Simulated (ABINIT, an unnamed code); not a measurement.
# Quasiparticle gap of LiHF2 (R-3m) in ABINIT, part 3 of 3

How does a plane-wave GW calculation on LiHF2 (R-3m) run from the first input to the gap?

ABINIT 10.8.3.22 (patched build); LDA and many-body steps on it, plane waves. Known limits of the many-body steps: not at the basis limit.

So far. Step 3 (Bands along the symmetry lines): The gap is 8.102 eV, as in the run before at this level. Step 4 (Empty states on the mesh, 4×4×4 mesh, 67 bands): On this mesh the gap is 8.102 eV.

## Step 5: Screening, 4×4×4 mesh, 61 bands, screening to 176.9 eV

The RPA dielectric matrix is built and inverted for each q.

This step: RPA screening on LDA, plane waves, norm-conserving pseudopotentials.

The input, run.abi:

```
acell 3*1.0 Angstrom
rprim 
  1.466983587415 0.846963369091 4.366688724100
  -1.466983587415 0.846963369091 4.366688724100
  0.000000000000 -1.693926738182 4.366688724100
ntypat 3
znucl 3 1 9
natom 4
typat 1 2 3 3
xred 
  0.000000000000 0.000000000000 0.000000000000
  0.500000000000 0.500000000000 0.500000000000
  0.413301880000 0.413301880000 0.413301880000
  0.586698120000 0.586698120000 0.586698120000
pp_dirpath "pseudos"
pseudos "Li.upf, H.upf, F.upf"
ecut 36
ngkpt 4 4 4
nshiftk 1
shiftk 0 0 0
kptopt 1
chksymbreak 0
istwfk *1
occopt 1
irdwfk 1
optdriver 3
nband 61
ecuteps 6.5
inclvkb 2
awtr 1
symchi 1
indata_prefix "in"
outdata_prefix "out"
tmpdata_prefix "tmp"
```

Command:

```bash
$ abinit run.abi > log
```

Numbers of over 12 decimals in the logs are rounded to 6 here.

The log of the run:

```text
.Version 10.8.3.22 of ABINIT. v10.8.2 released Aug 2026.

 Symmetries : space group R-3 m (#166); Bravais hR (rhombohedral)
[... echo of the input left out ...]
== DATASET  1 ==================================================================
-   mpi_nproc: 1, omp_nthreads: -1 (-1 if OMP is not activated)

--- !DatasetInfo
iteration_state: {dtset: 1, }
dimensions: {natom: 4, nkpt: 13, mband: 61, nsppol: 1, nspinor: 1, nspden: 1, mpw: 2290, }
cutoff_energies: {ecut:  36.0, pawecutdg:  -1.0, }
electrons: {nelect:   1.80000000E+01, charge:   0.00000000E+00, occopt:   1.00000000E+00, tsmear:   1.00000000E-02, }

 SCREENING: Calculation of the susceptibility and dielectric matrices

 Based on a program developped by R.W. Godby, V. Olevano, G. Onida, and L. Reining.
 Incorporated in ABINIT by V. Olevano, G.-M. Rignanese, and M. Torrent.
.Using double precision arithmetic ; gwpc =  8

[... cell and pseudopotentials left out ...]
--------------------------------------------------------------------------------

 ==== K-mesh for the wavefunctions ====
 Number of points in the irreducible wedge :    13
[... list of points left out ...]
 Together with 12 symmetry operations and time-reversal symmetry
 yields    64 points in the full Brillouin Zone.

 ==== Q-mesh for the screening function ====
 Number of points in the irreducible wedge :    13
[... list of points left out ...]
 Together with 12 symmetry operations and time-reversal symmetry
 yields    64 points in the full Brillouin Zone.

 setmesh: FFT mesh size selected  =    36x   36x   36
          total number of points  =        46656

 vcoul_init : cutoff-mode = AUXILIARY_FUNCTION
 q-points for optical limit:   1
     1)      0.000010    0.000020    0.000030

- screening: taking advantage of time-reversal symmetry
- Maximum band index for partially occupied states nbvw = 9
- Remaining bands to be divided among processors   nbcw = 52
- Number of bands treated by each node ~52

 Number of electrons calculated from density =   18.0000; Expected =   18.0000
 average of density, n =  0.081937
 r_s =    1.4283
 omega_plasma =   27.6119 [eV]

 calculating chi0 at frequencies [eV] :
  1    0.000000E+00    0.000000E+00
  2    0.000000E+00    2.761194E+01

--------------------------------------------------------------------------------
  q-point number  1        q = ( 0.000000, 0.000000, 0.000000) [r.l.u.]
--------------------------------------------------------------------------------
[... chi0 elements left out ...]
 For q-point:  0.000010 0.000020 0.000030
  dielectric constant =   1.9052
  dielectric constant without local fields =   2.0137

  Average fulfillment of the sum rule on Im[epsilon] for q-point    1 :     55.00  [%]
[... wings left out ...]
  q-point number  2        q = ( 0.250000, 0.000000, 0.000000) [r.l.u.]
--------------------------------------------------------------------------------
[... chi0 elements left out ...]
  Average fulfillment of the sum rule on Im[epsilon] for q-point    2 :     65.48  [%]

 [... 11 further q-points ...]
```

Numbers from this step:

- ε∞ with local fields, on this mesh, along the program's q direction: 1.905
- the same without local fields: 2.014
- plasma frequency: 27.61 eV
- plane waves in the screening matrix: 165

Local fields lower ε∞ by 5 %.

## Step 6: Self-energy, 4×4×4 mesh, 61 bands, screening to 176.9 eV

The self-energy is evaluated for the states that the input lists, and the levels follow from it, in one-shot runs by the linearised quasiparticle equation.

This step: G0W0 on LDA, plane waves, norm-conserving pseudopotentials.

run.abi, as its differences from that of step 5:

```diff
@@ -25,8 +25,17 @@
 irdwfk 1
-optdriver 3
+optdriver 4
 nband 61
+gwcalctyp 0
+ecutsigx 36
+symsigma 1
+nkptgw 2
+kptgw 
+  0.5000000000 0.5000000000 0.5000000000
+  0.0000000000 0.0000000000 0.0000000000
+bdgw 
+  8 11
+  8 11
 ecuteps 6.5
-inclvkb 2
-awtr 1
-symchi 1
+irdscr 1
+ppmodel 1
 indata_prefix "in"
```

Command:

```bash
$ abinit run.abi > log
```

The log of the run:

```text
.Version 10.8.3.22 of ABINIT. v10.8.2 released Aug 2026.

 Symmetries : space group R-3 m (#166); Bravais hR (rhombohedral)
[... echo of the input left out ...]
== DATASET  1 ==================================================================
-   mpi_nproc: 1, omp_nthreads: -1 (-1 if OMP is not activated)

--- !DatasetInfo
iteration_state: {dtset: 1, }
dimensions: {natom: 4, nkpt: 13, mband: 61, nsppol: 1, nspinor: 1, nspden: 1, mpw: 2290, }
cutoff_energies: {ecut:  36.0, pawecutdg:  -1.0, }
electrons: {nelect:   1.80000000E+01, charge:   0.00000000E+00, occopt:   1.00000000E+00, tsmear:   1.00000000E-02, }

 SIGMA: Calculation of the GW corrections

 Based on a program developped by R.W. Godby, V. Olevano, G. Onida, and L. Reining.
 Incorporated in ABINIT by V. Olevano, G.-M. Rignanese, and M. Torrent.
.Using double precision arithmetic ; gwpc =  8

[... cell and pseudopotentials left out ...]
--------------------------------------------------------------------------------

 ==== K-mesh for the wavefunctions ====
 Number of points in the irreducible wedge :    13
[... list of points left out ...]
 Together with 12 symmetry operations and time-reversal symmetry
 yields    64 points in the full Brillouin Zone.

 ==== Q-mesh for screening function ====
 Number of points in the irreducible wedge :    13
[... list of points left out ...]
 Together with 12 symmetry operations and time-reversal symmetry
 yields    64 points in the full Brillouin Zone.

 vcoul_init : cutoff-mode = AUXILIARY_FUNCTION
 q-points for optical limit:   1
     1)      0.000010    0.000020    0.000030
 setmesh: FFT mesh size selected  =    48x   48x   48
          total number of points  =       110592

 Number of electrons calculated from density =   18.0000; Expected =   18.0000
 average of density, n =  0.081937
 r_s =    1.4283
 omega_plasma =   27.6119 [eV]

 === KS Band Gaps ===
  >>>> For spin  1
   Minimum direct gap =   8.3056 [eV], located at k-point      :   0.0000  0.0000  0.0000
   Fundamental gap    =   8.1022 [eV], Top of valence bands at :   0.5000  0.5000  0.5000
                                       Bottom of conduction at :   0.0000  0.0000  0.0000
 SIGMA fundamental parameters:
 PLASMON POLE MODEL  1
 number of plane-waves for SigmaX                 2267
 number of plane-waves for SigmaC and W            165
 number of plane-waves for wavefunctions          2267
 number of bands                                    61
 number of independent spin polarizations            1
 number of spinorial components                      1
 number of k-points in IBZ                          13
 number of q-points in IBZ                          13
 number of symmetry operations                      12
 number of k-points in BZ                           64
 number of q-points in BZ                           64
 number of frequencies for dSigma/dE                 9
 frequency step for dSigma/dE [eV]                0.25
 number of omega for Sigma on real axis              0
 max omega for Sigma on real axis  [eV]           0.00
 zcut for avoiding poles [eV]                     0.10

 EPSILON^-1 parameters (SCR file):
 dimension of the eps^-1 matrix on file            165
 dimension of the eps^-1 matrix used               165
 number of plane-waves for wavefunctions          2267
 number of bands                                    61
 number of q-points in IBZ                          13
 number of frequencies                               2
 number of real frequencies                          1
 number of imag frequencies                          1

 matrix elements of self-energy operator (all in [eV])

 Perturbative Calculation

--- !SelfEnergy_ee
iteration_state: {dtset: 1, }
kpoint     : [   0.500,    0.500,    0.500, ]
spin       : 1
KS_gap     :    8.980
QP_gap     :   13.849
Delta_QP_KS:    4.869
data: !SigmaeeData |
     Band     E0 <VxcDFT>   SigX SigC(E0)      Z dSigC/dE  Sig(E)    E-E0       E
        8  -2.764 -22.870 -31.005   4.908   0.830  -0.205 -25.547  -2.677  -5.441
        9  -2.764 -22.870 -31.005   4.908   0.830  -0.205 -25.547  -2.677  -5.441
       10   6.216 -10.500  -5.353  -2.707   0.898  -0.113  -8.308   2.192   8.408
       11   9.482 -12.487  -6.738  -2.969   0.888  -0.127 -10.020   2.468  11.949

--- !SelfEnergy_ee
iteration_state: {dtset: 1, }
kpoint     : [   0.000,    0.000,    0.000, ]
spin       : 1
KS_gap     :    8.306
QP_gap     :   13.100
Delta_QP_KS:    4.794
data: !SigmaeeData |
     Band     E0 <VxcDFT>   SigX SigC(E0)      Z dSigC/dE  Sig(E)    E-E0       E
        8  -2.967 -22.668 -30.855   4.910   0.829  -0.206 -25.385  -2.718  -5.685
        9  -2.967 -22.668 -30.855   4.910   0.829  -0.206 -25.385  -2.718  -5.685
       10   5.338 -11.080  -6.071  -2.695   0.897  -0.114  -9.003   2.077   7.415
       11  10.038  -9.600  -3.792  -3.096   0.899  -0.112  -7.160   2.439  12.478

== END DATASET(S) ==============================================================
================================================================================

 -outvars: echo values of variables after computation  --------
           etotal      0.0000000000E+00
            nband          61
             nkpt          13
          spgroup         166
 [... the other variables as echoed above ...]

 Calculation completed.
```

Numbers from this step:

```
G0W0 gap on the points computed              : 12.86 eV
starting gap on the mesh                     : 8.102 eV
k of the valence top                         : 0.5, 0.5, 0.5
k of the conduction bottom                   : 0, 0, 0
Z at the valence top                         : 0.83
Z at the conduction bottom                   : 0.897
least direct G0W0 gap on the computed points : 13.1 eV
```

The gap on the mesh goes from 8.10 eV to 12.86 eV, a correction of +4.75 eV.

Limits: finite bands, cutoff and mesh. v1 is the top filled band, c1 the lowest empty one. The levels before and after the correction (eV, zero at the valence-band top of each column):

```csv
,conduction bottom,valence top
Kohn-Sham,8.10,0.00
G0W0,12.86,0.00
```

```csv
,level,energy (eV)
Kohn-Sham,(0.5 0.5 0.5) v2-v1,0.000
Kohn-Sham,(0.5 0.5 0.5) c1,8.980
Kohn-Sham,(0.5 0.5 0.5) c2,12.245
Kohn-Sham,Γ v2-v1,-0.203
Kohn-Sham,Γ c1,8.102
Kohn-Sham,Γ c2,12.802
G0W0,(0.5 0.5 0.5) v2-v1,0.000
G0W0,(0.5 0.5 0.5) c1,13.849
G0W0,(0.5 0.5 0.5) c2,17.390
G0W0,Γ v2-v1,-0.244
G0W0,Γ c1,12.856
G0W0,Γ c2,17.919
```

## Step 8: Summary of results

```json
{"LDA gap": "8.10 eV, indirect", "G0W0 gap on the mesh": "12.86 eV", "GW settings": "4×4×4 mesh, 61 bands, screening to 176.9 eV, Godby-Needs plasmon pole", "known limits": "not at the basis limit"}
```

G0W0 moves the gap on the mesh from 8.10 eV to 12.86 eV (+4.75 eV), with Z of 0.83 and 0.90 at the edges. Local fields lower the RPA ε∞ on this mesh from 2.01 to 1.91. Only 2 of the mesh's irreducible points were corrected, so a valley elsewhere could overtake. Bands and cutoff are finite, so the gap is not at the basis limit. The miss can reach some tenths of an eV and take either sign; the mesh is an error of its own. In the G0W0 run levels were corrected at 2 k points alone, so a gap called «on the mesh» is the least over those, and an edge elsewhere would be missed.

[Paths, hosts, dates, memory and timing lines, banners, echoed tables and standing remarks are left out of the program output.]

[Logs are printed without paths, hosts, clocks, repeated set-up lines and the standing remarks that a program may print on its own settings, such as how far it seeks lower states.]

[Runs of the session that timed out or met a known fault of the program may be left out.]

[Hosts, paths, dates, database ids (printed as entryN), source tags and the programs' standing remarks are cut or masked in the printed files.]

[G0W0 gaps are taken among the corrected bands and points alone; a level outside them can change the order at an edge.]

[Where the unnamed code stands beside ABINIT at settings called matched, ABINIT's density can come from a denser mesh and the files from another edition; pairs whose starting gaps differed by over 0.03 eV were left out, so agreement reads better than it is.]
